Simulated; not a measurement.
## Optical response of Cs2HgSe2

What colour and refractive index does Cs2HgSe2 have at this level of theory?

Program: an electronic-structure code. Level of theory: DFT, PBE, plane-wave PAW, default files, scalar-relativistic, independent-particle optical response without local fields. Results are calculated unless marked as measured.

This is a report of a sequence of runs, with most program output left out.

## Step 1: Starting point

The structure is orthorhombic, space group Pbam (No. 55). Conventional cell: a = 8.185 Å, b = 10.330 Å, c = 4.711 Å, α = 90.00°, β = 90.00°, γ = 90.00°. Hg has 2 Se at 2.41 Å nearest. Nearest to Cs lie 6 Se at 3.66 to 3.72 Å and 1 Cs at 3.87 Å. Nearest to Se lie 1 Hg at 2.41 Å and 6 Cs at 3.66 to 3.72 Å. Farther neighbours and most contacts between anions are not listed.

## Step 2: Ground state and bands

The self-consistent density comes first; it also tells whether there is a gap, which decides the occupations and the need for a Drude term.

This step: DFT, PBE, plane-wave PAW, default files, scalar-relativistic, ground state.

input.yaml reads:

```yaml
crystal:
  lattice:
    - [8.1849, 0.0, 0.0]
    - [0.0, 10.3302, 0.0]
    - [0.0, 0.0, 4.7112]
  atoms:
    - { symbol: Hg, position: [0.0, 0.0, 0.0] }
    - { symbol: Hg, position: [0.5, 0.5, 0.0] }
    - { symbol: Cs, position: [0.10778, 0.33311, 0.5] }
    - { symbol: Cs, position: [0.89222, 0.66689, 0.5] }
    - { symbol: Cs, position: [0.60778, 0.16689, 0.5] }
    - { symbol: Cs, position: [0.39222, 0.83311, 0.5] }
    - { symbol: Se, position: [0.26975, 0.09445, 0.0] }
    - { symbol: Se, position: [0.73025, 0.90555, 0.0] }
    - { symbol: Se, position: [0.76975, 0.40555, 0.0] }
    - { symbol: Se, position: [0.23025, 0.59445, 0.0] }
kpoints:
  mp_grid: { grid: [3, 3, 5] }
  band_path:
    path:
      - [[0.0, 0.0, 0.0], [0.0, 0.0, 0.5], [0.5, 0.0, 0.5], [0.5, 0.0, 0.0], [0.0, 0.0, 0.0], [0.0, 0.5, 0.0], [0.0, 0.5, 0.5], [0.5, 0.5, 0.5], [0.5, 0.5, 0.0], [0.0, 0.5, 0.0]]
      - [[0.5, 0.0, 0.0], [0.5, 0.5, 0.0]]
      - [[0.0, 0.5, 0.5], [0.0, 0.0, 0.5]]
      - [[0.5, 0.0, 0.5], [0.5, 0.5, 0.5]]
    npoints: 5
scf:
  occupations: { method: fermi_dirac, width: 0.05 }
  n_extra_bands: 14
hamiltonian:
  xc: pbe
  pseudopotentials: { kind: paw }
output:
  forces: true
  stress: true
  populations: true
  write_bands: true
```

Started as:

```console
> dft run input.yaml --threads 4 --pin off --max-ram 8192MiB --backend cpu --events-out ev --progress --plain --runs-dir out
```

Wall time 21 s (4 threads of Arm Neoverse V2, shared host); peak memory 1.7 GiB.

This step gave:

* free energy: -72195.0946 eV
* Fermi energy: 6.329 eV
* gap by band count: 1.999 eV
* electrons: 140
* symmetry operations: 8
* pressure: 1.716 GPa
* gap on the k-mesh: 1.999 eV
* volume: 398.3 Å³
* gap on the path: 1.998 eV
* least direct gap on the path: 2.032 eV

There is a gap, 2.00 eV on the path, so no carriers' term is needed. The cell is left with a pressure of 1.7 GPa and forces up to 0.40 eV/Å, as it stands unrelaxed at this level.

The electronic bands at the labelled points (eV, zero at the Fermi level; v1 is the highest filled band, c1 the lowest empty one):

```csv
point,v4,v3,v2,v1,c1,c2,c3,c4
Γ,-1.41,-1.26,-1.13,-1.09,0.94,1.79,2.06,2.63
0.40 of the way,-1.59,-1.46,-1.31,-1.31,1.24,1.86,1.89,2.76
X,-1.77,-1.65,-1.61,-1.38,1.73,1.76,1.79,1.93
0.40 of the way,-1.66,-1.62,-1.49,-1.24,1.53,1.55,1.65,1.86
S,-1.66,-1.66,-1.17,-1.17,1.37,1.37,1.62,1.62
0.40 of the way,-1.54,-1.54,-1.19,-1.19,1.53,1.53,2.03,2.03
Y,-1.17,-1.17,-1.07,-1.07,1.52,1.52,2.29,2.29
0.60 of the way,-1.35,-1.22,-1.11,-1.07,1.22,1.63,2.02,2.51
Γ,-1.41,-1.26,-1.13,-1.09,0.94,1.79,2.06,2.63
0.40 of the way,-1.45,-1.32,-1.12,-1.10,1.02,1.89,1.93,2.63
Z,-1.58,-1.58,-1.10,-1.10,1.41,1.41,2.39,2.39
0.40 of the way,-1.60,-1.60,-1.31,-1.31,1.47,1.47,2.55,2.55
U,-1.65,-1.65,-1.48,-1.48,1.76,1.76,1.88,1.88
0.60 of the way,-1.71,-1.71,-1.26,-1.26,1.46,1.46,1.94,1.94
R,-1.75,-1.75,-1.17,-1.17,1.33,1.33,2.11,2.11
0.40 of the way,-1.46,-1.46,-1.20,-1.20,1.77,1.77,2.23,2.23
T,-1.28,-1.28,-1.09,-1.09,1.87,1.87,1.89,1.89
0.40 of the way,-1.33,-1.33,-1.10,-1.10,1.63,1.63,2.13,2.13
Z,-1.58,-1.58,-1.10,-1.10,1.41,1.41,2.39,2.39
jump to Y,-1.17,-1.17,-1.07,-1.07,1.52,1.52,2.29,2.29
0.40 of the way,-1.20,-1.20,-1.08,-1.08,1.59,1.59,2.21,2.21
T,-1.28,-1.28,-1.09,-1.09,1.87,1.87,1.89,1.89
jump to U,-1.65,-1.65,-1.48,-1.48,1.76,1.76,1.88,1.88
0.40 of the way,-1.66,-1.63,-1.59,-1.41,1.74,1.75,1.76,2.10
X,-1.77,-1.65,-1.61,-1.38,1.73,1.76,1.79,1.93
jump to S,-1.66,-1.66,-1.17,-1.17,1.37,1.37,1.62,1.62
```

## Step 3: Spectrum

With the density converged, the vertical transitions are summed over the zone.

This step: DFT, PBE, plane-wave PAW, default files, scalar-relativistic, independent-particle optical response without local fields.

input.yaml, the sections that differ from step 2:

```yaml
kpoints:
  mp_grid: { grid: [3, 3, 5] }
scf:
  occupations: { method: fixed }
output:
  optics:
    e_range: [0, 14]
    de: 0.05
    sigma: 0.15
    nscf_kmesh: { grid: [4, 2, 6] }
    bands: { spectra_wanted_up_to: 14 }
# crystal, hamiltonian: as in step 2
```

Elapsed: 6.1 min, on 4 threads; peak memory 5 GiB.

Numbers from this step:

```
electronic dielectric constant ε∞, mean over x, y and z (by symmetry where fewer were run)                                                          : 4.990
absorption onset, first axis (α over 10⁴ cm⁻¹, or the direct gap if that lies higher)                                                               : 2.435 eV
main peak of Im epsilon, first axis                                                                                                                 : 4.205 eV
photocurrent from vertical transitions in a film 500 nm thick on a perfect mirror (two passes), AM1.5G, no front reflection, all carriers collected : 7.924 mA/cm²
least direct gap on the mesh                                                                                                                        : 2.031 eV
bands summed                                                                                                                                        : 187
spectra valid up to                                                                                                                                 : 19.46 eV
program's estimate of the k-sum error in Im epsilon                                                                                                 : 0.05 %
electrons in the f-sum                                                                                                                              : 74.97
```

The Im ε by photon energy; read off at these points:

```csv
photon energy (eV),E ∥ x,E ∥ y,E ∥ z
1.750,0,0,2.8e-5
2.000,5.1e-4,4.9e-4,0.00974
2.250,0.0263,0.0239,0.121
2.500,0.574,0.527,0.437
2.750,3.81,1.42,0.630
3.000,7.55,1.88,0.761
3.100,8.55,2.31,0.792
3.250,7.30,2.65,0.824
3.500,5.98,3.17,1.11
3.750,6.82,3.32,1.22
4.000,12.3,3.59,1.34
4.200,18.1,4.81,2.07
4.250,17.9,4.96,2.32
4.300,17.3,5.03,2.58
4.500,13.3,4.46,2.86
4.750,8.61,3.31,2.65
5.000,5.19,2.94,3.23
5.250,4.92,2.98,4.08
5.500,4.58,3.57,3.86
5.750,3.49,3.90,3.66
6.000,2.44,5.31,5.28
6.200,2.28,6.12,6.88
6.250,2.19,6.12,7.02
6.500,2.06,5.79,6.20
6.750,1.88,4.78,4.62
7.000,2.12,5.01,3.94
7.250,2.35,4.50,3.38
7.500,2.17,3.59,3.12
7.750,1.60,2.63,3.07
8.000,1.14,2.26,2.88
8.250,1.14,1.91,2.68
8.500,1.05,1.38,2.34
8.750,1.02,1.35,2.30
9.000,1.03,1.24,2.18
9.250,0.950,1.14,1.71
9.500,1.02,1.05,1.43
9.750,1.18,1.17,1.41
10.000,1.33,1.32,1.41
10.250,1.90,1.43,1.55
10.500,2.06,1.46,1.50
10.750,1.63,1.48,1.58
11.000,1.56,1.49,1.29
11.250,1.48,1.57,1.14
11.500,1.46,1.70,1.26
11.750,1.62,1.74,1.63
12.000,1.54,1.77,1.81
12.250,1.88,2.08,2.10
12.500,2.56,2.81,2.31
12.600,2.63,2.88,2.25
12.750,2.36,2.76,2.02
13.000,2.31,2.87,1.95
13.250,2.33,2.55,2.20
13.500,2.24,2.71,2.51
13.750,2.07,2.58,2.64
14.000,2.00,2.31,2.59
```

Re ε against photon energy:

```csv
photon energy (eV),E ∥ x,E ∥ y,E ∥ z
0.0,6.39,4.56,4.02
0.5,6.47,4.59,4.05
1.0,6.71,4.70,4.12
1.5,7.20,4.92,4.26
2.0,8.19,5.34,4.54
2.5,11.1,6.5,4.96
3.0,11.4,6.62,4.96
3.5,8.40,5.99,5.24
4.0,12.6,5.80,5.69
4.5,-3.03,3.11,5.14
5.0,-3.13,3.40,5.43
5.5,-1.74,4.31,4.21
6.0,-1.43,4.40,5.18
6.5,-0.390,1.30,1.03
7.0,0.274,0.568,0.470
7.5,-0.353,-0.906,0.716
8.0,-0.0406,-0.407,0.563
8.5,0.475,-0.0236,0.458
9.0,0.853,0.510,0.362
9.5,1.31,0.996,0.595
10.0,1.64,1.36,1.00
10.5,1.02,1.39,1.07
11.0,1.02,1.50,0.978
11.5,1.22,1.56,1.63
12.0,1.43,1.73,1.71
12.5,1.51,1.79,1.32
13.0,0.931,0.821,1.33
13.5,0.553,0.560,1.19
14.0,0.553,0.107,0.523
```

Values under 1 per cm are given as 1. The absorption coefficient by photon energy:

```csv
photon energy (eV),E ∥ x (1/cm),E ∥ y (1/cm),E ∥ z (1/cm)
0.0,1,1,1
0.5,1,1,1
1.0,1,1,1
1.5,1,1,1
2.0,18.0,21.5,463
2.5,21784,26147,24834
3.0,3.2e5,1.1e5,51819
3.5,3.5e5,2.2e5,85505
4.0,6.4e5,2.9e5,1.1e5
4.5,1.3e6,4.9e5,2.8e5
5.0,1.1e6,3.7e5,3.4e5
5.5,1.0e6,4.5e5,4.8e5
6.0,8.9e5,6.8e5,6.4e5
6.5,7.3e5,1.0e6,1.1e6
7.0,6.8e5,1.1e6,9.4e5
7.5,8.6e5,1.2e6,8.5e5
8.0,6.2e5,9.4e5,8.8e5
8.5,5.0e5,7.2e5,8.5e5
9.0,4.5e5,5.9e5,8.8e5
9.5,4.0e5,4.6e5,6.7e5
10.0,4.9e5,5.2e5,6.1e5
10.5,8.5e5,6.0e5,6.6e5
11.0,7.3e5,6.2e5,6.3e5
11.5,6.8e5,7.1e5,5.4e5
12.0,7.1e5,7.4e5,7.6e5
12.5,1.1e6,1.1e6,1.0e6
13.0,1.2e6,1.4e6,9.5e5
13.5,1.3e6,1.4e6,1.2e6
14.0,1.2e6,1.5e6,1.5e6
```

Table of loss function −Im 1/ε at q → 0 by energy loss; read off at these points:

```csv
energy loss (eV),E ∥ x,E ∥ y,E ∥ z
1.50,0,0,0
2.00,7.6e-6,1.7e-5,4.7e-4
2.50,0.00461,0.0124,0.0176
3.00,0.0402,0.0397,0.0303
3.50,0.0563,0.0691,0.0387
4.00,0.0398,0.0772,0.0392
4.50,0.0714,0.151,0.0827
5.00,0.141,0.145,0.0809
5.50,0.191,0.114,0.118
6.00,0.305,0.112,0.0965
6.50,0.469,0.165,0.157
6.80,0.543,0.200,0.225
7.00,0.464,0.197,0.250
7.50,0.448,0.262,0.305
8.00,0.876,0.429,0.334
8.50,0.793,0.723,0.412
9.00,0.576,0.690,0.446
9.40,0.408,0.562,0.613
9.50,0.371,0.501,0.595
10.00,0.298,0.368,0.470
10.50,0.389,0.360,0.442
11.00,0.450,0.333,0.492
11.50,0.403,0.319,0.297
12.00,0.350,0.290,0.292
12.50,0.290,0.253,0.326
13.00,0.372,0.322,0.349
13.50,0.421,0.354,0.325
14.00,0.464,0.431,0.371
```

The refractive index n and extinction k by photon energy:

```csv
photon energy (eV),"n, E ∥ x","k, E ∥ x","n, E ∥ y","k, E ∥ y"
0.0,2.53,0,2.13,0
0.5,2.54,0,2.14,0
1.0,2.59,0,2.17,0
1.5,2.68,0,2.22,0
2.0,2.86,8.9e-5,2.31,1.1e-4
2.5,3.34,0.0860,2.55,0.103
3.0,3.55,1.07,2.60,0.363
3.5,3.06,0.977,2.53,0.628
4.0,3.88,1.59,2.51,0.714
4.5,2.31,2.89,2.07,1.08
5.0,1.21,2.14,1.99,0.740
5.5,1.26,1.82,2.23,0.801
6.0,0.835,1.46,2.38,1.12
6.5,0.923,1.11,1.90,1.52
7.0,1.10,0.965,1.68,1.50
7.5,0.962,1.13,1.18,1.52
8.0,0.742,0.769,0.971,1.16
8.5,0.901,0.580,0.824,0.838
9.0,1.05,0.492,0.962,0.645
9.5,1.22,0.418,1.10,0.475
10.0,1.37,0.486,1.28,0.517
10.5,1.29,0.798,1.30,0.559
11.0,1.20,0.652,1.35,0.555
11.5,1.25,0.583,1.39,0.612
12.0,1.33,0.580,1.45,0.611
12.5,1.50,0.855,1.60,0.877
13.0,1.31,0.884,1.38,1.04
13.5,1.20,0.937,1.29,1.05
14.0,1.15,0.873,1.10,1.05
```

Optical constants at common wavelengths, from n + ik = √ε:

```csv
wavelength (nm),n x,k x,R (%) x,1/α x,n y,k y,R (%) y,1/α y
1550,2.57,0.000,19.3,over 1 mm,2.16,0.000,13.4,over 1 mm
800,2.70,0.000,21.1,over 1 mm,2.22,0.000,14.4,over 1 mm
633,2.84,0.000,23.0,over 1 mm,2.30,0.000,15.5,924 µm
450,3.59,0.540,32.8,66 nm,2.56,0.279,19.7,128 nm
365,2.95,1.011,29.0,29 nm,2.54,0.566,20.9,51 nm
248,1.21,2.145,48.9,9.2 nm,1.99,0.740,16.1,27 nm
193,0.89,1.147,27.3,13 nm,1.99,1.499,28.9,10 nm
```

A film 1 µm thick would pass 47 % of daylight and look yellow in transmission (x = 0.497, y = 0.484). A larger true gap would move the edge to shorter wavelengths and change the colour.

The f-sum over the summed bands holds 75.0 of the cell's 140 electrons outside the frozen cores, 72 of which lie in bands more than 12 eV below the Fermi level, whose transitions come at higher energies. Up to 14 eV the strength has a mean oscillator energy of 5.6 eV, well above the main peak, so higher transitions carry much of it.

## Step 4: Static response with local fields

A static field by perturbation theory: the induced potential is included, and the Born charges come with it.

This step: DFT, PBE, plane-wave PAW, default files, scalar-relativistic, static field response by perturbation theory with local fields.

Changes to input.yaml since step 3:

```diff
@@ -23,8 +23,2 @@
   pseudopotentials: { kind: paw }
-output:
-  optics:
-    e_range: [0, 14]
-    de: 0.05
-    sigma: 0.15
-    nscf_kmesh: { grid: [4, 2, 6] }
-    bands: { spectra_wanted_up_to: 14 }
+dielectric: {}
```

The job ended after 3.6 min (4 threads; peak memory 3.9 GiB).

Read-outs, printed or worked out from the files:

* electronic dielectric constant ε∞, mean over x, y and z (by symmetry where fewer were run): 4.161

ε∞ with local fields:

```
5.01 0.00 0.00
0.00 3.91 0.00
0.00 0.00 3.57
```

Diagonal elements. Born, by row:

```csv
atom,Z*xx (e),Z*yy (e),Z*zz (e)
Hg1,2.003,0.393,-0.157
Hg2,2.003,0.393,-0.157
Cs3,1.185,1.301,1.35
Cs4,1.185,1.301,1.35
Cs5,1.185,1.301,1.35
Cs6,1.185,1.301,1.35
Se7,-2.187,-1.497,-1.272
Se8,-2.187,-1.497,-1.272
Se9,-2.187,-1.497,-1.272
Se10,-2.187,-1.497,-1.272
```

Mean Born charges are Hg +0.75, Cs +1.28 and Se -1.65, against formal valences of +2, +1 and -2. They are far from isotropic: Se has -2.19, -1.50 and -1.27 along x, y and z.

## Step 5: Results

| Quantity | Value |
| --- | --- |
| gap on the path | 2.00 eV |
| least direct gap on the path | 2.03 eV |
| electronic dielectric constant ε∞, mean over x, y and z (by symmetry where fewer were run) (independent particles) | 4.99 |
| absorption onset, first axis (α over 10⁴ cm⁻¹, or the direct gap if that lies higher) | 2.43 eV |
| main peak of Im epsilon, first axis | 4.20 eV |
| photocurrent from vertical transitions in a film 500 nm thick on a perfect mirror (two passes), AM1.5G, no front reflection, all carriers collected | 7.92 mA/cm² |
| electronic dielectric constant ε∞, mean over x, y and z (by symmetry where fewer were run) (static response with local fields) | 4.16 |

In words: At this level (PBE, independent particles) Cs2HgSe2 has a mean ε∞ = 4.99 (4.16 with local fields) and n = 2.57 at 1550 nm (E ∥ x); absorption sets in near 2.4 eV, and Im ε peaks at 4.2 eV (E ∥ x). The gap on the path, 2.00 eV, is indirect by a hair: the least direct gap lies 33 meV higher. The absorption coefficient passes 10⁴ cm⁻¹ only at 2.43 eV, 0.40 eV above the least direct gap: the lowest transitions are weak or forbidden for this polarisation, or few states take part. Distinct maxima of Im ε, read by a parabola through the highest points, lie at 3.11 eV (8.6) and 4.20 eV (18) for E ∥ x. The static values by axis are 6.39 (x), 4.56 (y), 4.02 (z). The f-sum over the summed bands holds 75.0 of the cell's 140 electrons outside the frozen cores, 72 of which lie in bands more than 12 eV below the Fermi level, whose transitions come at higher energies. Up to 14 eV the strength has a mean oscillator energy of 5.6 eV, well above the main peak, so higher transitions carry much of it. A film 1 µm thick would pass 47 % of daylight and look yellow in transmission (x = 0.497, y = 0.484). A larger true gap would move the edge to shorter wavelengths and change the colour. With local fields and the functional's kernel the static response is 4.16 against 4.99 for independent particles (-17 %). In the base spectrum excitons and phonon-assisted transitions are missing, and so are local fields; PBE gaps are as a rule too small, which pulls the onset down and ε∞ up, while the missing spin-orbit coupling works the other way with such heavy atoms. In the base run ε includes the program's bounded estimate of what the bands above those summed add. Spin-orbit coupling is left out although heavy atoms are present.

[Logs are printed without paths, hosts, clocks, repeated set-up lines and the standing remarks that a program may print on its own settings, such as how far it seeks lower states.]

[Hosts, paths, dates, database ids (printed as entryN), source tags and the programs' standing remarks are cut or masked in the printed files.]
